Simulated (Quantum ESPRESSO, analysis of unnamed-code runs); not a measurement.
# How ZnO (P6_3mc) screens a charge (Quantum ESPRESSO)

Aim: the relaxed cell of ZnO (P6_3mc) and its electronic and static dielectric tensors, which screen a charged defect from its periodic copies.

Method: Quantum ESPRESSO plane-wave DFT, PBEsol, GBRV 1.5 PBEsol potentials, in Quantum ESPRESSO 7.5.

## Step 1: Starting point

The structure is hexagonal, space group P6_3mc (No. 186). The conventional cell has a = 3.237 Å, b = 3.237 Å, c = 5.222 Å, α = 90.00°, β = 90.00°, γ = 120.00°. Nearest to Zn lie 4 O at 1.97 to 1.98 Å. O has 4 Zn at 1.97 to 1.98 Å nearest. Farther neighbours and most contacts between anions are not listed.

## Step 2: Relaxing cell and atoms

Linear response needs a structure at rest, so cell and atoms are relaxed first, and a last SCF run takes the basis of the final cell.

Input file pw.in:

```
&CONTROL
  calculation = 'vc-relax'
  prefix = 'pwscf'
  outdir = './tmp'
  pseudo_dir = './pseudo'
  tprnfor = .true.
  tstress = .true.
  disk_io = 'low'
  nstep = 70
  forc_conv_thr = 0.00019
  etot_conv_thr = 0.0001
/
&SYSTEM
  ibrav = 0
  nat = 4
  ntyp = 2
  ecutwfc = 40
  ecutrho = 324
  nbnd = 30
  occupations = 'fixed'
/
&ELECTRONS
  conv_thr = 4d-09
  electron_maxstep = 100
  mixing_beta = 0.5
/
&IONS
  ion_dynamics = 'bfgs'
/
&CELL
  press_conv_thr = 0.3
/
ATOMIC_SPECIES
Zn    65.3800 zn_pbesol_v1.uspp.F.UPF
O     15.9990 o_pbesol_v1.2.uspp.F.UPF
CELL_PARAMETERS angstrom
   3.2373510000    0.0000000000    0.0000000000
  -1.6186755000    2.8036282000    0.0000000000
   0.0000000000    0.0000000000    5.2220613000
ATOMIC_POSITIONS crystal
Zn     0.6666666700    0.3333333300    0.5005917000
Zn     0.3333333300    0.6666666700    0.0005917000
O      0.6666666700    0.3333333300    0.8797183000
O      0.3333333300    0.6666666700    0.3797183000
K_POINTS automatic
9 9 5 0 0 0
```

Run with:

```console
OMP_NUM_THREADS=1 mpirun -n 4 pw.x -nk 4 -in pw.in > pw.out
```

Log:

```text
[shortened: banners, details of potentials and solvers, and blank lines are left out]
     Message from routine setup:
     using ibrav=0 with symmetry is DISCOURAGED, use correct ibrav instead
     K-points division:     npool     =       4
     G-vector sticks info
     bravais-lattice index     =            0
     lattice parameter (alat)  =       6.1177  a.u.
     unit-cell volume          =     319.8518 (a.u.)^3
     number of atoms/cell      =            4
     number of atomic types    =            2
     number of electrons       =        52.00
     number of Kohn-Sham states=           30
     kinetic-energy cutoff     =      40.0000  Ry
     charge density cutoff     =     324.0000  Ry
     scf convergence threshold =      4.0E-09
     mixing beta               =       0.5000
     number of iterations used =            8  plain     mixing
     energy convergence thresh.=      1.0E-04
     force convergence thresh. =      1.9E-04
     press convergence thresh. =      3.0E-01
     Exchange-correlation= SLA  PW   PSX  PSC
                           (   1   4  10   8   0   0   0)
     nstep                     =           70
     crystal axes: (cart. coord. in units of alat)
               a(1) = (   1.000000   0.000000   0.000000 )
               a(2) = (  -0.500000   0.866025   0.000000 )
               a(3) = (   0.000000   0.000000   1.613066 )
     PseudoPot. # 1 for Zn read from file:
     zn_pbesol_v1.uspp.F.UPF
     Pseudo is Ultrasoft, Zval = 20.0
[...]
PseudoPot. # 2 for O  read from file:
     o_pbesol_v1.2.uspp.F.UPF
     Pseudo is Ultrasoft + core correction, Zval =  6.0
[...]
atomic species   valence    mass     pseudopotential
     Zn               20.00    65.38000     Zn( 1.00)
     O                 6.00    15.99900     O ( 1.00)
     12 Sym. Ops. (no inversion) found ( 6 have fractional translation)
     site n.     atom                  positions (alat units)
         1        Zn     tau(   1) = (   0.5000000   0.2886751   0.8074875  )
         2        Zn     tau(   2) = (  -0.0000000   0.5773503   0.0009545  )
[...]
number of k points=    36
                       cart. coord. in units 2pi/alat
        k(    1) = (   0.0000000   0.0000000   0.0000000), wk =   0.0049383
        k(    2) = (   0.0000000   0.0000000   0.1239875), wk =   0.0098765
[...]
Dense  grid:    31551 G-vectors     FFT dimensions: (  36,  36,  60)
     Smooth grid:    10959 G-vectors     FFT dimensions: (  25,  25,  40)
     starting charge      51.9997, renormalised to      52.0000
     Self-consistent Calculation
     iteration #  1     ecut=    40.00 Ry     beta= 0.50
     total energy              =    -986.77353509 Ry
     estimated scf accuracy    <       0.80033206 Ry
     iteration #  2     ecut=    40.00 Ry     beta= 0.50
[...]
total energy              =    -987.07216606 Ry
     estimated scf accuracy    <       0.00000002 Ry
     iteration #  9     ecut=    40.00 Ry     beta= 0.50
[...]
k = 0.0000 0.0000 0.0000 (  1387 PWs)   bands (ev):
[...]
k = 0.0000 0.0000 0.1240 (  1376 PWs)   bands (ev):
[...]
[... the bands of further k-points are left out ...]
     highest occupied, lowest unoccupied level (ev):     8.7345    9.4488
!    total energy              =    -987.07216606 Ry
     estimated scf accuracy    <          1.9E-09 Ry
[...]
convergence has been achieved in   9 iterations
     Forces acting on atoms (cartesian axes, Ry/au):
     atom    1 type  1   force =     0.00000000    0.00000000   -0.00002091
     atom    2 type  1   force =     0.00000000    0.00000000   -0.00002091
[...]
Total force =     0.000042     Total SCF correction =     0.000008
[...]
total   stress  (Ry/bohr**3)                   (kbar)     P=       -1.84
  -0.00001417   0.00000000   0.00000000           -2.08        0.00        0.00
   0.00000000  -0.00001417   0.00000000            0.00       -2.08        0.00
[...]
number of scf cycles    =   1
     number of bfgs steps    =   0
     enthalpy           new  =    -987.0721660638 Ry
     new trust radius        =       0.0012673270 bohr
[...]
new unit-cell volume =    319.55118 a.u.^3 (    47.35260 Ang^3 )
[...]
CELL_PARAMETERS (angstrom)
   3.236203972   0.000000000   0.000000000
  -1.618101986   2.802634844   0.000000000
[...]
ATOMIC_POSITIONS (crystal)
Zn               0.6666666700        0.3333333300        0.5005895806
Zn               0.3333333300        0.6666666700        0.0005895806
[...]
Self-consistent Calculation
[...]
k = 0.0000 0.0000 0.0000 (  1387 PWs)   bands (ev):
[...]
k = 0.0000 0.0000 0.1240 (  1376 PWs)   bands (ev):
[...]
[... the bands of further k-points are left out ...]
     highest occupied, lowest unoccupied level (ev):     8.7473    9.4625
!    total energy              =    -987.07216738 Ry
[...]
convergence has been achieved in   4 iterations
     Forces acting on atoms (cartesian axes, Ry/au):
[...]
Total force =     0.000067     Total SCF correction =     0.000002
          total   stress  (Ry/bohr**3)                   (kbar)     P=       -0.21
[...]
number of scf cycles    =   3
     number of bfgs steps    =   2
     enthalpy           old  =    -987.0721673492 Ry
     enthalpy           new  =    -987.0721673784 Ry
     CASE: enthalpy          _new < enthalpy          _old
     new trust radius        =       0.0001265903 bohr
[...]
new unit-cell volume =    319.59561 a.u.^3 (    47.35918 Ang^3 )
[...]
CELL_PARAMETERS (angstrom)
[...]
ATOMIC_POSITIONS (crystal)
[...]
Self-consistent Calculation
[...]
End of self-consistent calculation
          k = 0.0000 0.0000 0.0000 (  1387 PWs)   bands (ev):
  -114.3567-114.3565 -68.7173 -68.7142 -68.7121 -68.7121 -68.7115 -68.7115
    -9.2929  -8.5341   2.9864   2.9864   2.9977   3.0322   3.1808   3.1808
     4.1917   4.1917   4.4065   4.4065   4.6836   7.9405   7.9405   8.6548
[...]
k =-0.0000-0.0000 0.1240 (  1376 PWs)   bands (ev):
  -114.3567-114.3565 -68.7170 -68.7145 -68.7120 -68.7120 -68.7115 -68.7115
    -9.2244  -8.6107   2.8619   2.9569   2.9966   2.9966   3.1529   3.1529
     4.2195   4.2195   4.3943   4.3943   5.1035   7.9251   8.0189   8.0189
[...]
[... the bands of further k-points are left out ...]
     highest occupied, lowest unoccupied level (ev):     8.7480    9.4632
!    total energy              =    -987.07216651 Ry
[...]
The total energy is the sum of the following terms:
     one-electron contribution =    -804.10365684 Ry
     hartree contribution      =     423.41235037 Ry
     xc contribution           =     -98.07380752 Ry
     ewald contribution        =    -508.30705251 Ry
     convergence has been achieved in  11 iterations
     Forces acting on atoms (cartesian axes, Ry/au):
     atom    1 type  1   force =    -0.00000000   -0.00000000    0.00004476
     atom    2 type  1   force =     0.00000000    0.00000000    0.00004476
[...]
Total force =     0.000090     Total SCF correction =     0.000001
          total   stress  (Ry/bohr**3)                   (kbar)     P=       -0.14
  -0.00000146  -0.00000000   0.00000000           -0.21       -0.00        0.00
  -0.00000000  -0.00000146   0.00000000           -0.00       -0.21        0.00
[...]
JOB DONE.
```

Elapsed: 25 s, on 4 MPI ranks of Arm Neoverse V1, shared host; peak memory 0.36 GiB; 100 s of CPU time.

The volume goes from 47.40 to 47.36 Å³, a change of -0.1 %.

## Step 3: Response to a field and to displacements

After an SCF run on the relaxed cell, ph.x solves the response to a uniform field (electronic tensor, Born charges) and to each displacement at the zone centre; dynmat.x imposes the sum rule and adds the polar modes' share, which gives the static tensor.

Input file pw.in:

```
&CONTROL
  calculation = 'scf'
  prefix = 'pwscf'
  outdir = './tmp'
  pseudo_dir = './pseudo'
  tprnfor = .true.
  disk_io = 'low'
/
&SYSTEM
  ibrav = 0
  nat = 4
  ntyp = 2
  ecutwfc = 40
  ecutrho = 324
  nbnd = 30
  occupations = 'fixed'
/
&ELECTRONS
  conv_thr = 4d-09
  electron_maxstep = 100
  mixing_beta = 0.5
/
ATOMIC_SPECIES
Zn    65.3800 zn_pbesol_v1.uspp.F.UPF
O     15.9990 o_pbesol_v1.2.uspp.F.UPF
CELL_PARAMETERS angstrom
   3.2362195409    0.0000000000    0.0000000000
  -1.6181097705    2.8026483277    0.0000000000
   0.0000000000    0.0000000000    5.2215280762
ATOMIC_POSITIONS crystal
Zn     0.6666666700    0.3333333300    0.5005987814
Zn     0.3333333300    0.6666666700    0.0005987814
O      0.6666666700    0.3333333300    0.8797112186
O      0.3333333300    0.6666666700    0.3797112186
K_POINTS automatic
8 8 6 0 0 0
```

Input file ph.in:

```
dielectric tensors
&INPUTPH
  prefix = 'pwscf'
  outdir = './tmp'
  tr2_ph = 1d-15
  epsil = .true.
  trans = .true.
  fildyn = 'dyn'
  alpha_mix(1) = 0.5
/
0.0 0.0 0.0
```

Input file dynmat.in:

```
&INPUT
  fildyn = 'dyn'
  asr = 'crystal'
  lperm = .true.
/
```

Run with:

```console
OMP_NUM_THREADS=1 mpirun -n 4 pw.x -nk 4 -in pw.in > pw.out
OMP_NUM_THREADS=1 mpirun -n 4 ph.x -nk 4 -in ph.in > ph.out
OMP_NUM_THREADS=1 dynmat.x -in dynmat.in > dynmat.out
```

Log:

```text
[shortened: banners, details of potentials and solvers, and blank lines are left out]
[banner, memory and clock lines left out]
     ./tmp/pwscf.save/
     IMPORTANT: XC functional enforced from input :
     Exchange-correlation= PBESOL
                           (   1   4  10   8   0   0   0)
     Any further DFT definition will be discarded
     Please, verify this is what you really want
     G-vector sticks info
     Number and degeneracy of irreps per q-point
       N         xq(1)         xq(2)         xq(3)   N irreps
       1   0.000000000   0.000000000   0.000000000       8
        1   1   1   1   2   2   2   2
     Calculation of q =    0.0000000   0.0000000   0.0000000
     dielectric tensors
     bravais-lattice index     =            0
     lattice parameter (alat)  =       6.1156  a.u.
     unit-cell volume          =     319.5956 (a.u.)^3
     number of atoms/cell      =            4
     number of atomic types    =            2
     kinetic-energy cut-off    =      40.0000  Ry
     charge density cut-off    =     324.0000  Ry
     convergence threshold     =      1.0E-15
     beta                      =       0.5000
     number of iterations used =            4
     Exchange-correlation= PBESOL
                           (   1   4  10   8   0   0   0)
     crystal axes: (cart. coord. in units of alat)
               a(1) = (  1.0000  0.0000  0.0000 )
               a(2) = ( -0.5000  0.8660  0.0000 )
               a(3) = (  0.0000  0.0000  1.6135 )
     Atoms inside the unit cell:
     site n.  atom      mass           positions (alat units)
        1  Zn     65.3800   tau(    1) = (    0.50000    0.28868    0.80770  )
        2  Zn     65.3800   tau(    2) = (   -0.00000    0.57735    0.00097  )
        3  O      15.9990   tau(    3) = (    0.50000    0.28868    1.41938  )
        4  O      15.9990   tau(    4) = (   -0.00000    0.57735    0.61265  )
     Computing dynamical matrix for
                    q = (   0.0000000   0.0000000   0.0000000 )
     13 Sym.Ops. (with q -> -q+G )
     G cutoff =  306.9439  (  31515 G-vectors)     FFT grid: ( 36, 36, 60)
     G cutoff =  151.5772  (  10959 G-vectors)  smooth grid: ( 25, 25, 40)
     number of k points=    40
                       cart. coord. in units 2pi/alat
        k(    1) = (   0.0000000   0.0000000   0.0000000), wk =   0.0052083
[... left out ...]
     PseudoPot. # 1 for Zn read from file:
     zn_pbesol_v1.uspp.F.UPF
     Pseudo is Ultrasoft, Zval = 20.0
[...]
PseudoPot. # 2 for O  read from file:
     o_pbesol_v1.2.uspp.F.UPF
     Pseudo is Ultrasoft + core correction, Zval =  6.0
[...]
Mode symmetry, C_6v (6mm)  point group:
     Electric field:
     Dielectric constant
     Born effective charges as d Force / d E
     Atomic displacements:
     There are    8 irreducible representations
     Representation     1      1 modes -  To be done
     Representation     2      1 modes -  To be done
     Representation     3      1 modes -  To be done
     Representation     4      1 modes -  To be done
     Representation     5      2 modes -  To be done
     Representation     6      2 modes -  To be done
[... left out ...]
      Ex  (        2.13966       -0.00000        0.00000 )
      Ey  (       -0.00000        2.13966       -0.00000 )
      Ez  (        0.00000       -0.00000        2.17959 )
           atom    2  Zn    Mean Z*:        2.15297
      Ex  (        2.13966       -0.00000        0.00000 )
      Ey  (       -0.00000        2.13966        0.00000 )
      Ez  (        0.00000        0.00000        2.17959 )
           atom    3  O     Mean Z*:       -2.16043
      Ex  (       -2.14981       -0.00000        0.00000 )
      Ey  (       -0.00000       -2.14981        0.00000 )
      Ez  (        0.00000        0.00000       -2.18169 )
           atom    4  O     Mean Z*:       -2.16043
      Ex  (       -2.14981       -0.00000       -0.00000 )
      Ey  (       -0.00000       -2.14981       -0.00000 )
      Ez  (        0.00000        0.00000       -2.18169 )
          Effective charges Sum: Mean:       -0.01494
             -0.02030       -0.00000        0.00000
[... left out ...]
          Effective charges (d Force / dE) in cartesian axis with asr applied:
           atom    1  Zn    Mean Z*:        2.15670
      E*x (        2.14473       -0.00000       -0.00000 )
      E*y (       -0.00000        2.14473       -0.00000 )
      E*z (       -0.00000       -0.00000        2.18064 )
           atom    2  Zn    Mean Z*:        2.15670
      E*x (        2.14473       -0.00000        0.00000 )
      E*y (       -0.00000        2.14473        0.00000 )
      E*z (        0.00000        0.00000        2.18064 )
           atom    3  O     Mean Z*:       -2.15670
      E*x (       -2.14473        0.00000       -0.00000 )
      E*y (        0.00000       -2.14473        0.00000 )
      E*z (       -0.00000       -0.00000       -2.18064 )
           atom    4  O     Mean Z*:       -2.15670
      E*x (       -2.14473        0.00000       -0.00000 )
      E*y (        0.00000       -2.14473        0.00000 )
      E*z (        0.00000        0.00000       -2.18064 )
     Representation #   1 mode #   1
     Self-consistent Calculation
[... left out ...]
     Self-consistent Calculation
[... left out ...]
     Self-consistent Calculation
[... left out ...]
          Dielectric constant in cartesian axis
          (       6.129172446       0.000000000       0.000000000 )
          (       0.000000000       6.129172471       0.000000000 )
          (       0.000000000       0.000000000       5.768239824 )
[... left out ...]
     freq (    1) =      -0.758057 [THz] =     -25.286057 [cm-1]
     freq (    2) =      -0.464382 [THz] =     -15.490105 [cm-1]
     freq (    3) =      -0.464382 [THz] =     -15.490105 [cm-1]
     freq (    4) =       2.571243 [THz] =      85.767434 [cm-1]
     freq (    5) =       2.571243 [THz] =      85.767435 [cm-1]
     freq (    6) =       7.528577 [THz] =     251.126288 [cm-1]
     freq (    7) =      11.070506 [THz] =     369.272328 [cm-1]
     freq (    8) =      11.670264 [THz] =     389.278120 [cm-1]
     freq (    9) =      11.670264 [THz] =     389.278120 [cm-1]
     freq (   10) =      12.639212 [THz] =     421.598717 [cm-1]
     freq (   11) =      12.639212 [THz] =     421.598718 [cm-1]
     freq (   12) =      15.924994 [THz] =     531.200609 [cm-1]
[... left out ...]
     freq (   1-   1) =        -25.3  [cm-1]   --> A_1             I+R
     freq (   2-   3) =        -15.5  [cm-1]   --> E_1             I+R
     freq (   4-   5) =         85.8  [cm-1]   --> E_2             R
     freq (   6-   6) =        251.1  [cm-1]   --> B_1
     freq (   7-   7) =        369.3  [cm-1]   --> A_1             I+R
     freq (   8-   9) =        389.3  [cm-1]   --> E_1             I+R
     freq (  10-  11) =        421.6  [cm-1]   --> E_2             R
     freq (  12-  12) =        531.2  [cm-1]   --> B_1
```

Run time: 7.9 min. Hardware: 4 MPI ranks; peak memory 0.41 GiB; 32 min of CPU time.

dynmat.x ends with

```
# mode   [cm-1]    [THz]      IR
    1     -0.00   -0.0000    0.0000
    2      0.00    0.0000    0.0000
    3      0.00    0.0000    0.0000
    4     85.77    2.5712    0.0000
    5     85.77    2.5712    0.0000
    6    251.13    7.5286    0.0000
    7    368.45   11.0458   17.0702
    8    388.61   11.6503   16.5128
    9    388.61   11.6503   16.5128
   10    421.60   12.6392    0.0000
   11    421.60   12.6392    0.0000
   12    531.20   15.9250    0.0000

Electronic dielectric permittivity tensor (relative, adimensional)
         6.129172    0.000000    0.000000
         0.000000    6.129172    0.000000
         0.000000    0.000000    5.768240

 ... with zone-center polar mode contributions
        11.053378   -0.000000    0.000000
        -0.000000   11.053378   -0.000000
         0.000000   -0.000000   11.431062
```

Electronic dielectric tensor:

```
6.13 0.00 0.00
0.00 6.13 0.00
0.00 0.00 5.77
```

Static dielectric tensor:

```
11.05  0.00  0.00
 0.00 11.05  0.00
 0.00  0.00 11.43
```

Optical modes at the zone centre without the long-range field (cm⁻¹): 86, 86, 251, 368, 389, 389, 422, 422, 531.

## Step 4: What came out

| Item | Value |
| --- | --- |
| electronic dielectric constant, mean | 6.01 |
| static dielectric constant, mean | 11.18 |
| lowest optical mode | 86 cm⁻¹ |
| highest optical mode without the long-range field | 531 cm⁻¹ |

In words: The electrons alone screen by 6.01 on average and the ions raise this to 11.18, so the ions give 46 % of the static constant. All optical modes are real, so the cell is stable against zone-centre distortions; other wavevectors weren't tested. Before the sum rule the lowest modes stood at -25 cm⁻¹, a measure of the numerical error of soft modes. A semilocal functional tends to give too large an electronic constant, the mesh wasn't converged for it, and all is harmonic and at 0 K.

[Logs are printed without paths, hosts, clocks, repeated set-up lines and the standing remarks that a program may print on its own settings, such as how far it seeks lower states.]

[Hosts, paths, dates, database ids (printed as entryN), source tags and the programs' standing remarks are cut or masked in the printed files.]
